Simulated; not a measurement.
## O_i (8-fold void) (−2) in a 54-atom cell of CaO (Fm-3m)

Wanted: the geometry of O_i (8-fold void) at charge −2 in CaO (Fm-3m), and the states that it brings. We take a cell of 54 host atoms with 1 O put in.

Method: plane-wave PAW DFT, r2SCAN; relaxation and single points of a defect supercell at fixed charge in a uniform background.

## Step 1: The structure

The cell holds 55 atoms: 27 Ca and 28 O. Cell: a = 10.173 Å, b = 10.173 Å, c = 10.173 Å, α = 60.0°, β = 60.0°, γ = 60.0°. It derives from CaO (space group Fm-3m). Nearest the centre at fractional (0.083, 0.750, 0.750): O55 at 0.00 Å, O54 at 2.08 Å, Ca17 at 2.08 Å, Ca5 at 2.08 Å, O16 at 2.08 Å, O12 at 2.08 Å, Ca13 at 2.08 Å, Ca35 at 2.08 Å. The cell carries charge −2.

Known beforehand: the electronic dielectric constant, 3.85, and the static one, 16.67, computed on the host (DFPT, PBEsol, on the r2SCAN cell), and a cell off the functional's own equilibrium shifts the ionic part.

The cell's shortest repeat is 10.2 Å.

The run is spin-polarised, with the moment locked to 2 μB.

## Step 2: Geometry, r2SCAN

Random displacements of about 0.05 Å break the site symmetry at the start, so that the relaxation can reach a distorted minimum if there is one. Forces are taken at one point at (¼, ¼, ¼). The cell holds 2 electrons more than the neutral one, with a uniform background that keeps it neutral on the whole. The moment is locked at 2 μB to get this spin state; other moments, where tried, are runs of their own.

File qm2_M2.relax/input.yaml:

```yaml
crystal:
  lattice:
    - [0.0, 7.19307716, 7.19307716]
    - [7.19307716, 0.0, 7.19307716]
    - [7.19307716, 7.19307716, 0.0]
  atoms:
    - { symbol: Ca, position: [0.0, 0.0, 0.0] }
    - { symbol: O, position: [0.16666667, 0.16666667, 0.16666667] }
    - { symbol: Ca, position: [0.0, 0.0, 0.33333333] }
    - { symbol: O, position: [0.16666667, 0.16666667, 0.5] }
    - { symbol: Ca, position: [0.0, 0.0, 0.66666667] }
    - { symbol: O, position: [0.16666667, 0.16666667, 0.83333333] }
    - { symbol: Ca, position: [0.0, 0.33333333, 0.0] }
    - { symbol: O, position: [0.16666667, 0.5, 0.16666667] }
    - { symbol: Ca, position: [0.0, 0.33333333, 0.33333333] }
    - { symbol: O, position: [0.16666667, 0.5, 0.5] }
    - { symbol: Ca, position: [0.0, 0.33333333, 0.66666667] }
    - { symbol: O, position: [0.16666667, 0.5, 0.83333333] }
    - { symbol: Ca, position: [0.0, 0.66666667, 0.0] }
    - { symbol: O, position: [0.16666667, 0.83333333, 0.16666667] }
    - { symbol: Ca, position: [0.0, 0.66666667, 0.33333333] }
    - { symbol: O, position: [0.16666667, 0.83333333, 0.5] }
    - { symbol: Ca, position: [0.0, 0.66666667, 0.66666667] }
    - { symbol: O, position: [0.16666667, 0.83333333, 0.83333333] }
    - { symbol: Ca, position: [0.33333333, 0.0, 0.0] }
    - { symbol: O, position: [0.5, 0.16666667, 0.16666667] }
    - { symbol: Ca, position: [0.33333333, 0.0, 0.33333333] }
    - { symbol: O, position: [0.5, 0.16666667, 0.5] }
    - { symbol: Ca, position: [0.33333333, 0.0, 0.66666667] }
    - { symbol: O, position: [0.5, 0.16666667, 0.83333333] }
    - { symbol: Ca, position: [0.33333333, 0.33333333, 0.0] }
    - { symbol: O, position: [0.5, 0.5, 0.16666667] }
    - { symbol: Ca, position: [0.33333333, 0.33333333, 0.33333333] }
    - { symbol: O, position: [0.5, 0.5, 0.5] }
    - { symbol: Ca, position: [0.33333333, 0.33333333, 0.66666667] }
    - { symbol: O, position: [0.5, 0.5, 0.83333333] }
    - { symbol: Ca, position: [0.33333333, 0.66666667, 0.0] }
    - { symbol: O, position: [0.5, 0.83333333, 0.16666667] }
    - { symbol: Ca, position: [0.33333333, 0.66666667, 0.33333333] }
    - { symbol: O, position: [0.5, 0.83333333, 0.5] }
    - { symbol: Ca, position: [0.33333333, 0.66666667, 0.66666667] }
    - { symbol: O, position: [0.5, 0.83333333, 0.83333333] }
    - { symbol: Ca, position: [0.66666667, 0.0, 0.0] }
    - { symbol: O, position: [0.83333333, 0.16666667, 0.16666667] }
    - { symbol: Ca, position: [0.66666667, 0.0, 0.33333333] }
    - { symbol: O, position: [0.83333333, 0.16666667, 0.5] }
    - { symbol: Ca, position: [0.66666667, 0.0, 0.66666667] }
    - { symbol: O, position: [0.83333333, 0.16666667, 0.83333333] }
    - { symbol: Ca, position: [0.66666667, 0.33333333, 0.0] }
    - { symbol: O, position: [0.83333333, 0.5, 0.16666667] }
    - { symbol: Ca, position: [0.66666667, 0.33333333, 0.33333333] }
    - { symbol: O, position: [0.83333333, 0.5, 0.5] }
    - { symbol: Ca, position: [0.66666667, 0.33333333, 0.66666667] }
    - { symbol: O, position: [0.83333333, 0.5, 0.83333333] }
    - { symbol: Ca, position: [0.66666667, 0.66666667, 0.0] }
    - { symbol: O, position: [0.83333333, 0.83333333, 0.16666667] }
    - { symbol: Ca, position: [0.66666667, 0.66666667, 0.33333333] }
    - { symbol: O, position: [0.83333333, 0.83333333, 0.5] }
    - { symbol: Ca, position: [0.66666667, 0.66666667, 0.66666667] }
    - { symbol: O, position: [0.83333333, 0.83333333, 0.83333333] }
    - { symbol: O, position: [0.083333, 0.75, 0.75] }
  host:
    repeats: [3, 3, 3]
    atoms:
      - { symbol: Ca, position: [0.0, 0.0, 0.0] }
      - { symbol: O, position: [0.5, 0.5, 0.5] }
total_charge: -2
basis:
  ecutwfc: 500
  xc_grid: 2
hamiltonian:
  xc: r2scan
  pseudopotentials: { kind: paw, paw: { folder: soft_1 } }
kpoints:
  mp_grid: { grid: [1, 1, 1], shift: [0.25, 0.25, 0.25] }
magnetization:
  spin_polarized: true
  initial_magnetization: 2
  spin_locking: { lock_magnetization: hard }
scf:
  occupations: { method: fixed }
  max_iter: 60
output:
  forces: true
  charged_corrections:
    epsilon: 3.85
    static_epsilon: 16.67
    defect_position: [0.083333, 0.75, 0.75]
relax:
  f_tol: 0.02
  max_steps: 80
  random_displacement: { amplitude: 0.05, seed: 7810 }
checkpoint:
  write: "../qm2_M2.relax.run"
  compress: false
  write_wavefunctions: true
  write_every: 100000
```

Started as:

```console
dft run input.yaml --threads 4 --pin off --max-ram 15073MiB --backend cpu --events-out ev --progress --plain --runs-dir out
```

Numbers of over 12 decimals in the logs are rounded to 6 here.

The log of the run:

```text
[... repeated set-up lines and file paths are left out, and long positions are rounded to six places ...]
Warning: This run holds its total moment fixed (magnetization.spin_locking.lock_magnetization: hard) and mixes its density by anderson or broyden (scf.mixing.algorithm, typed or taken by auto). [...]
Engine: dft, aarch64-unknown-linux-gnu
Pseudopotentials: kind: paw
Pseudopotential: Ca, paw, valence charge 10, recommended cutoff 500 eV (meta_gga), soft_1/Ca.paw
Pseudopotential: O, paw, valence charge 6, recommended cutoff 500 eV (meta_gga), soft_1/O.paw
Functional definition: r2SCAN
  parameter k0 = 0.174
  parameter k1 = 0.065
  parameter a1 = 4.9479
  exchange = r2scan_x(k0 = k0, k1 = k1, a1 = a1)
  correlation = r2scan_c
Crystal: 55 atoms, lattice volume = 744.345 Å³
Basis set: ecut = 500 eV, 18883 PW (Γ), exchange–correlation on 150×150×150 points (8 copies of the dense FFT grid, shifted against one another)
Bands: 276, of which v1, the nominal top of the filled ones, is band 220 counted from 1 (219 counted from 0)
Symmetry: 1 space group operations
k-points: 1
Non-local potential: Ca, projectors of the file, l = 0: 3, l = 1: 2, l = 2: 2
Non-local potential: O, projectors of the file, l = 0: 2, l = 1: 2, l = 2: 1
PAW form: soft (Blöchl's): semilocal exchange-correlation on the pseudo side does not see the compensation charge
PAW frozen core: Ca, regenerated for the run's functional (the file was generated under x = pbe(κ = 0.804, μ = 0.219515), c = pbe(β = 0.066725))
PAW frozen core: O, regenerated for the run's functional (the file was generated under x = pbe(κ = 0.804, μ = 0.219515), c = pbe(β = 0.066725))
PAW one-centre angular grid: Ca, 302 points (default); XC on 160 Gauss nodes
PAW one-centre angular grid: O, 302 points (default); XC on 160 Gauss nodes
Initial density: superposition of atomic densities (chi_scale 0.1, normalization cell, long waves kept (reshape's long-wave potential 0.33 eV rms))
Starting moments: Σ|m| = 2 μB on 55 of 55 sites
Initial wavefunctions: pseudopotential atomic-orbital guess
Functional: x = r2scan, c = r2scan; τ floored in thin density (d = 2e-4 eV/Å³)
SCF iter   1: F=—  HF=-65185.341744 eV  |F-HF|=—  |Δ(HF+E_count)|=         —  Δρ=5.60e-2 (↑5.33e-2 ↓5.60e-2)  dr2=1.11e2  dr2_τ=5.71e-1  dr2_m=1.87e-1  M=2.000 μB ∫|m|=2.007 μB  β_m=1.20  ethr=3.10e-3  ⟨swp⟩=10.0  Hψ=2987  notcnv=0  defer=104
preconditioner: auto → Resta (q_TF=auto, 2.499 Å⁻¹)  ε∞=3.2  [insulator: Δε(μ)=0.099 eV  Ē_g=17.972 eV  n_scr=180 (ndim 8)  ℏωp=26.7 eV  f_vac=0.000  ε∞_Penn≈3.2]
spin=Collinear: Resta preconditioning applied to the charge; magnetization (m = ρ↑ − ρ↓) channel mixes plain (no charge-response kernel on spin).
SCF iter   2: F=—  HF=-65177.951405 eV  |F-HF|=—  |Δ(HF+E_count)|=    7.39e0  Δρ=2.43e-2 (↑2.37e-2 ↓2.43e-2)  dr2=1.68e1  dr2_τ=7.09e-1  dr2_m=1.32e-1  M=2.000 μB ∫|m|=2.045 μB  β_m=1.20  ethr=3.10e-3  ⟨swp⟩=3.5  Hψ=1173  notcnv=0  defer=104  κ⁻¹=1.0e0(r=1)
SCF iter   3: F=—  HF=-65177.001695 eV  |F-HF|=—  |Δ(HF+E_count)|=   9.50e-1  Δρ=1.53e-2 (↑1.53e-2 ↓1.49e-2)  dr2=6.67e0  dr2_τ=7.88e-2  dr2_m=5.67e-2  M=2.000 μB ∫|m|=2.077 μB  β_m=1.20  ethr=3.10e-3  ⟨swp⟩=2.5  Hψ=773  notcnv=0  defer=100  κ⁻¹=2.7e-2(r=2)
SCF iter   4: F=—  HF=-65177.949359 eV  |F-HF|=—  |Δ(HF+E_count)|=   9.48e-1  Δρ=9.37e-3 (↑9.01e-3 ↓9.37e-3)  dr2=2.39e0  dr2_τ=2.69e-2  dr2_m=7.54e-3  M=2.000 μB ∫|m|=2.133 μB  β_m=1.20  ethr=1.52e-3  ⟨swp⟩=2.5  Hψ=772  notcnv=0  defer=101  κ⁻¹=4.7e-3(r=3)
SCF iter   5: F=—  HF=-65178.623069 eV  |F-HF|=—  |Δ(HF+E_count)|=   6.74e-1  Δρ=4.90e-3 (↑4.90e-3 ↓4.67e-3)  dr2=5.47e-1  dr2_τ=1.05e-2  dr2_m=3.52e-3  M=2.000 μB ∫|m|=2.166 μB  β_m=1.20  ethr=5.43e-4  ⟨swp⟩=2.5  Hψ=771  notcnv=0  defer=106  κ⁻¹=2.0e-3(r=4)
SCF iter   6: F=—  HF=-65178.828588 eV  |F-HF|=—  |Δ(HF+E_count)|=   2.06e-1  Δρ=2.59e-3 (↑2.41e-3 ↓2.59e-3)  dr2=9.87e-2  dr2_τ=2.12e-3  dr2_m=6.24e-4  M=2.000 μB ∫|m|=2.182 μB  β_m=1.20  ethr=1.24e-4  ⟨swp⟩=2.5  Hψ=850  notcnv=0  defer=106  κ⁻¹=3.7e-4(r=5)
SCF iter   7: F=—  HF=-65178.859132 eV  |F-HF|=—  |Δ(HF+E_count)|=   3.05e-2  Δρ=1.67e-3 (↑1.31e-3 ↓1.67e-3)  dr2=3.16e-2  dr2_τ=5.69e-4  dr2_m=7.98e-4  M=2.000 μB ∫|m|=2.179 μB  β_m=1.20  ethr=2.24e-5  ⟨swp⟩=2.5  Hψ=636  notcnv=0  defer=108  κ⁻¹=6.6e-5(r=6)
SCF iter   8: F=—  HF=-65178.871345 eV  |F-HF|=—  |Δ(HF+E_count)|=   1.22e-2  Δρ=1.08e-3 (↑7.16e-4 ↓1.08e-3)  dr2=1.05e-2  dr2_τ=1.18e-4  dr2_m=3.48e-4  M=2.000 μB ∫|m|=2.176 μB  β_m=1.20  ethr=7.19e-6  ⟨swp⟩=3.0  Hψ=742  notcnv=0  defer=108  κ⁻¹=2.2e-5(r=7)
SCF iter   9: F=—  HF=-65178.876698 eV  |F-HF|=—  |Δ(HF+E_count)|=   5.35e-3  Δρ=8.18e-4 (↑5.33e-4 ↓8.18e-4)  dr2=5.50e-3  dr2_τ=4.59e-5  dr2_m=1.96e-4  M=2.000 μB ∫|m|=2.174 μB  β_m=1.20  ethr=2.38e-6  ⟨swp⟩=3.0  Hψ=779  notcnv=0  defer=108  κ⁻¹=3.2e-6(r=8)
SCF iter  10: F=—  HF=-65178.881069 eV  |F-HF|=—  |Δ(HF+E_count)|=   4.37e-3  Δρ=6.81e-4 (↑4.08e-4 ↓6.81e-4)  dr2=4.00e-3  dr2_τ=2.53e-5  dr2_m=1.82e-4  M=2.000 μB ∫|m|=2.171 μB  β_m=1.20  ethr=1.25e-6  ⟨swp⟩=3.0  Hψ=932  notcnv=0  defer=108  κ⁻¹=2.9e-5(r=8)
SCF iter  11: F=—  HF=-65178.883953 eV  |F-HF|=—  |Δ(HF+E_count)|=   2.88e-3  Δρ=4.80e-4 (↑3.11e-4 ↓4.80e-4)  dr2=2.50e-3  dr2_τ=1.71e-5  dr2_m=8.92e-5  M=2.000 μB ∫|m|=2.170 μB  β_m=1.20  ethr=9.09e-7  ⟨swp⟩=3.0  Hψ=965  notcnv=0  defer=108  κ⁻¹=3.7e-5(r=8)
SCF iter  12: F=—  HF=-65178.884862 eV  |F-HF|=—  |Δ(HF+E_count)|=   9.09e-4  Δρ=3.90e-4 (↑2.67e-4 ↓3.90e-4)  dr2=1.71e-3  dr2_τ=1.24e-5  dr2_m=4.30e-5  M=2.000 μB ∫|m|=2.169 μB  β_m=1.20  ethr=5.68e-7  ⟨swp⟩=2.5  Hψ=897  notcnv=0  defer=108  κ⁻¹=8.9e-5(r=8)
SCF iter  13: F=—  HF=-65178.886066 eV  |F-HF|=—  |Δ(HF+E_count)|=   1.20e-3  Δρ=2.37e-4 (↑1.68e-4 ↓2.37e-4)  dr2=5.85e-4  dr2_τ=5.22e-6  dr2_m=1.43e-5  M=2.000 μB ∫|m|=2.169 μB  β_m=1.20  ethr=3.89e-7  ⟨swp⟩=3.0  Hψ=966  notcnv=0  defer=108  κ⁻¹=2.0e-4(r=8)
SCF iter  14: F=—  HF=-65178.886424 eV  |F-HF|=—  |Δ(HF+E_count)|=   3.58e-4  Δρ=1.43e-4 (↑1.09e-4 ↓1.43e-4)  dr2=2.21e-4  dr2_τ=1.82e-6  dr2_m=3.59e-6  M=2.000 μB ∫|m|=2.170 μB  β_m=1.20  ethr=1.33e-7  ⟨swp⟩=3.0  Hψ=962  notcnv=0  defer=108  κ⁻¹=6.7e-4(r=8)
SCF iter  15: F=—  HF=-65178.886508 eV  |F-HF|=—  |Δ(HF+E_count)|=   8.40e-5  Δρ=1.03e-4 (↑6.59e-5 ↓1.03e-4)  dr2=1.07e-4  dr2_τ=5.75e-7  dr2_m=4.54e-6  M=2.000 μB ∫|m|=2.170 μB  β_m=1.20  ethr=5.03e-8  ⟨swp⟩=3.0  Hψ=914  notcnv=0  defer=108  κ⁻¹=1.0e-3(r=8)
SCF iter  16: F=—  HF=-65178.886554 eV  |F-HF|=—  |Δ(HF+E_count)|=   4.56e-5  Δρ=4.50e-5 (↑2.39e-5 ↓4.50e-5)  dr2=1.76e-5  dr2_τ=2.53e-7  dr2_m=2.06e-6  M=2.000 μB ∫|m|=2.170 μB  β_m=1.20  ethr=2.42e-8  ⟨swp⟩=3.0  Hψ=961  notcnv=0  defer=108  κ⁻¹=1.1e-3(r=8)
[...]
SCF iter   3: F=—  HF=-65182.455557 eV  |F-HF|=—  |Δ(HF+E_count)|=   1.14e-4  Δρ=2.21e-4 (↑2.12e-4 ↓2.21e-4)  dr2=7.13e-4  dr2_τ=1.48e-5  dr2_m=7.70e-7  M=2.000 μB ∫|m|=2.194 μB  β_m=1.20  ethr=4.03e-7  ⟨swp⟩=2.0  Hψ=655  notcnv=0  defer=106  κ⁻¹=1.8e-2(r=2)
SCF iter   4: F=—  HF=-65182.455599 eV  |F-HF|=—  |Δ(HF+E_count)|=   4.27e-5  Δρ=6.09e-5 (↑6.09e-5 ↓5.82e-5)  dr2=5.54e-5  dr2_τ=1.39e-6  dr2_m=6.21e-7  M=2.000 μB ∫|m|=2.194 μB  β_m=1.20  ethr=1.62e-7  ⟨swp⟩=2.0  Hψ=843  notcnv=0  defer=96  κ⁻¹=1.6e-3(r=3)
SCF iter   5: F=—  HF=-65182.457102 eV  |F-HF|=—  |Δ(HF+E_count)|=   1.50e-3  Δρ=2.82e-5 (↑2.77e-5 ↓2.82e-5)  dr2=1.58e-5  dr2_τ=3.25e-7  dr2_m=9.94e-8  M=2.000 μB ∫|m|=2.194 μB  β_m=1.20  ethr=1.26e-8  ⟨swp⟩=2.0  Hψ=653  notcnv=0  defer=96  κ⁻¹=4.5e-4(r=4)
SCF iter   6: F=—  HF=-65182.457104 eV  |F-HF|=—  |Δ(HF+E_count)|=   2.80e-6  Δρ=1.18e-5 (↑1.12e-5 ↓1.18e-5)  dr2=3.31e-6  dr2_τ=6.24e-8  dr2_m=3.00e-8  M=2.000 μB ∫|m|=2.194 μB  β_m=1.20  ethr=3.60e-9  ⟨swp⟩=2.0  Hψ=842  notcnv=0  defer=96  κ⁻¹=1.2e-4(r=5)
SCF iter   7: F=—  HF=-65182.457105 eV  |F-HF|=—  |Δ(HF+E_count)|=   9.59e-7  Δρ=5.23e-6 (↑5.06e-6 ↓5.23e-6)  dr2=3.77e-7  dr2_τ=1.12e-8  dr2_m=7.99e-9  M=2.000 μB ∫|m|=2.194 μB  β_m=1.20  ethr=7.53e-10  ⟨swp⟩=2.0  Hψ=846  notcnv=0  defer=96  κ⁻¹=1.2e-5(r=6)
SCF iter   8: F=—  HF=-65182.457105 eV  |F-HF|=—  |Δ(HF+E_count)|=   1.35e-7  Δρ=3.54e-6 (↑3.47e-6 ↓3.54e-6)  dr2=1.39e-7  dr2_τ=4.52e-9  dr2_m=6.95e-10  M=2.000 μB ∫|m|=2.194 μB  β_m=1.20  ethr=2.27e-11  ⟨swp⟩=3.0  Hψ=1437  notcnv=0  κ⁻¹=4.2e-6(r=7)
SCF iter   9: F=-65182.457106 eV  HF=-65182.457105 eV  |F-HF|=1.73e-8  |Δ(HF+E_count)|=   7.81e-8  Δρ=1.61e-6 (↑1.48e-6 ↓1.61e-6)  dr2=2.90e-8  dr2_τ=8.74e-10  dr2_m=5.15e-10  M=2.000 μB ∫|m|=2.194 μB  ethr=2.27e-11  ⟨swp⟩=3.0  Hψ=1386  notcnv=0
SCF 11 converged in 9 iterations: F = -65182.457106 eV  dr2 = 2.90e-8
relax step  11: F+E_penalty+E_count = -65182.45710551 eV  Δ(F+E_penalty+E_count) = -1.303e-3 eV  max|allowed force component| = 7.877e-3 eV/Å  Δτ_max = 0.0121 Å  (9 SCF iters, accepted)
NSCF: frozen V_eff on 1 k-points
the band table was solved once a step of the walk had ended and its energy, with any forces and stress, was formed, with the checks that follow a solve (2503 applications of the Hamiltonian). They found nothing against the state; [...]
iter 1 solved again at ethr=6.63e-12 eV; its pass at ethr=3.10e-3 eV (dr2=2.92e-8 eV) is discarded
SCF iter   1: F=—  HF=-65182.457105 eV  |F-HF|=—  |Δ(HF+E_count)|=         —  Δρ=1.61e-6 (↑1.48e-6 ↓1.61e-6)  dr2=2.91e-8  dr2_τ=8.74e-10  dr2_m=5.13e-10  M=2.000 μB ∫|m|=2.194 μB  β_m=1.20  ethr=6.63e-12  ⟨swp⟩=1.0  Hψ=1536  notcnv=0
SCF iter   2: F=-65182.457106 eV  HF=-65182.457106 eV  |F-HF|=1.17e-8  |Δ(HF+E_count)|=   1.06e-8  Δρ=1.11e-6 (↑1.07e-6 ↓1.11e-6)  dr2=1.36e-8  dr2_τ=4.46e-10  dr2_m=4.46e-11  M=2.000 μB ∫|m|=2.194 μB  ethr=6.61e-12  ⟨swp⟩=3.0  Hψ=1086  notcnv=0
SCF 12 converged in 2 iterations: F = -65182.457106 eV  dr2 = 1.36e-8
NSCF: frozen V_eff on 1 k-points
the band table was solved once a step of the walk had ended and its energy, with any forces and stress, was formed, with the checks that follow a solve (1746 applications of the Hamiltonian). They found nothing against the state; [...]
SCF converged after 2 iterations
Stability not checked: this state was not tested for a lower state beside it, because the mixer in use, unlike msr1, does not test its closes by its own steps (another_mixer; see scf.mixing.algorithm and scf.lower_state_search)
Magnetization: 2.0000 μB (221.0000 up, 219.0000 down)
Absolute magnetization: 2.2026 μB (∫|ρ↑−ρ↓|, with the PAW one-centre terms)
Spin contamination: 0.0085 ħ² per cell (⟨S²⟩ above its minimum at these occupations)
Per-site moments (μB) at R_I (Å): [(0.014440, 0.922665), (0.00592814, 0.982790), (0.010399, 0.927739), [... 52 left out ...]
Free energy (F): -65182.457106 eV
Harris-Foulkes:  -65182.457106 eV  (|F-HF|=1.17e-8)
Internal energy: -65182.457106 eV  (E = F + TS)
E sigma→0 (E₀):  -65182.457106 eV
Fermi energy:    11.243908 (↑ 12.155675, ↓ 8.110522) eV
--- Per-component energies (eV) ---
  E_band       = -2976.875285
  E_kinetic    = 11743.728027
  E_local      = -24246.893298  (includes V_loc(G=0)·N_el)
  E_nonlocal   = 3875.517224
  E_hartree    = 8071.359032
  E_xc         = -5497.424971
  E_vxc        = -7828.804941  (∫ρ·V_xc dr)
  E_paw        = -28136.646608  (= ΣΔE_a)
  E_vpaw       = -3143.207031  (= ΣTr[D̂ρ^β])
  E_aug_tail   = 0.007476  (compensation charges beyond the density's cutoff)
  E_vtau       = 480.059219  (kinetic-family band-sum trace: ∫τ·v_τ [+ j·A + Jᵃ·Aᵃ] dr)
  E_ewald      = -30985.251667
  E_core_change = -6.852321  (= ΣΔE_core)
  E_smearing   = -0.000000  (= −TS)
  E_closure    = 0.000000  (closes the sum)
  E_deformation_potential = -38.903743  (in the stress; not in F)
  Σ components = -65182.457106   (vs F -65182.457106, Δ=0.00e0)
--- Forces (eV/Å), atoms counted from 1 ---
  atom   1  Ca     0.00388145     0.00072416     0.00054275
  atom   2  O     -0.00062899     0.00240675    -0.00007789
  [... 2 atoms left out ...]
  atom   5  Ca    -0.00052396     0.00012296     0.00242934
  [... 6 atoms left out ...]
  atom  12  O      0.00258260    -0.00070075     0.00056093
  atom  13  Ca    -0.00155229     0.00315238    -0.00224923
  [... 2 atoms left out ...]
  atom  16  O      0.00265583    -0.00122454    -0.00143998
  atom  17  Ca     0.00239775     0.00392026     0.00009213
  atom  18  O      0.00119249    -0.00085879    -0.00301972
  [... 16 atoms left out ...]
  atom  35  Ca     0.00279826    -0.00159427    -0.00083712
  [... 12 atoms left out ...]
  atom  48  O      0.00060666    -0.00224103     0.00033919
  [... 5 atoms left out ...]
  atom  54  O      0.00317632    -0.00328974    -0.00014428
  atom  55  O     -0.00441745    -0.00808467     0.00110505
  max |Σ_I F_I| component: 5.94e-2 eV/Å
--- Charged-cell corrections in eV (Makov–Payne, q = -2.000 e, ε = 16.670) ---
  F (periodic)     = -65182.457106  (uncorrected; the corrections below are reported, never added to it)
  E_corr1          = +0.550589  (monopole, q²α_M/2εL)
  F Makov-Payne    = -65181.906516  (F + E_corr1; no measured alignment; for a localised charge, not one spread in a band: unchecked)
  no potential alignment in this run, which stands beside a crystal: run the host's input off dft write-host-input, and read the two finished runs by dft place-levels (neither reads a slab, a wire or a sheet, whose cell leaves a vacuum)
--- Band table (eV) ---
  k-point 0 ↑: bands = ["-31.5697", "-31.5422", "-31.5292", "-31.5210", [... 268 left out ...] "15.9553", "15.9776", "15.9932", "16.0055"]
  k-point 0 ↓: bands = ["-31.5463", "-31.5192", "-31.5060", "-31.4947", [... 268 left out ...] "15.9985", "16.0124", "16.0360", "16.0421"]
--- Relaxed structure (11 steps of the walk, 10 accepted, 0 SCFs on fresh bases) ---
  F+E_penalty+E_count = -65182.45710551 eV   max|allowed force component| = 7.877e-3 eV/Å
  atoms:
    - { symbol: Ca, position: [-0.001414, 0.002904, 0.000183] }
    - { symbol: O, position: [0.165512, 0.168108, 0.166525] }
    [... 2 atoms left out ...]
    - { symbol: Ca, position: [0.005771, -0.019681, 0.673616] }
    [... 6 atoms left out ...]
    - { symbol: O, position: [0.181707, 0.448730, 0.848861] }
    - { symbol: Ca, position: [-0.009481, 0.667106, 0.014958] }
    [... 2 atoms left out ...]
    - { symbol: O, position: [0.172793, 0.850587, 0.469308] }
    - { symbol: Ca, position: [-0.005647, 0.665174, 0.661856] }
    - { symbol: O, position: [0.172897, 0.852855, 0.840567] }
    [... 16 atoms left out ...]
    - { symbol: Ca, position: [0.346815, 0.666974, 0.658492] }
    [... 12 atoms left out ...]
    - { symbol: O, position: [0.830883, 0.500517, 0.832723] }
    [... 5 atoms left out ...]
    - { symbol: O, position: [0.801493, 0.850781, 0.840481] }
    - { symbol: O, position: [0.102288, 0.694518, 0.770579] }
```

Elapsed: 6.7 min, on 4 threads of Arm Neoverse V1, shared host; peak memory 3.2 GiB.

(Continued in part 2 of 2.)

[Logs are printed without paths, hosts, clocks, repeated set-up lines and the standing remarks that a program may print on its own settings, such as how far it seeks lower states.]

[Hosts, paths, dates, database ids (printed as entryN), source tags and the programs' standing remarks are cut or masked in the printed files.]

[A defect's name tells the site on which it was built; relaxed atoms can leave that site.]

[For some hosts the program warned that the k-mesh of the response run may be too coarse for force constants and the static dielectric constant; such warnings are not shown here.]
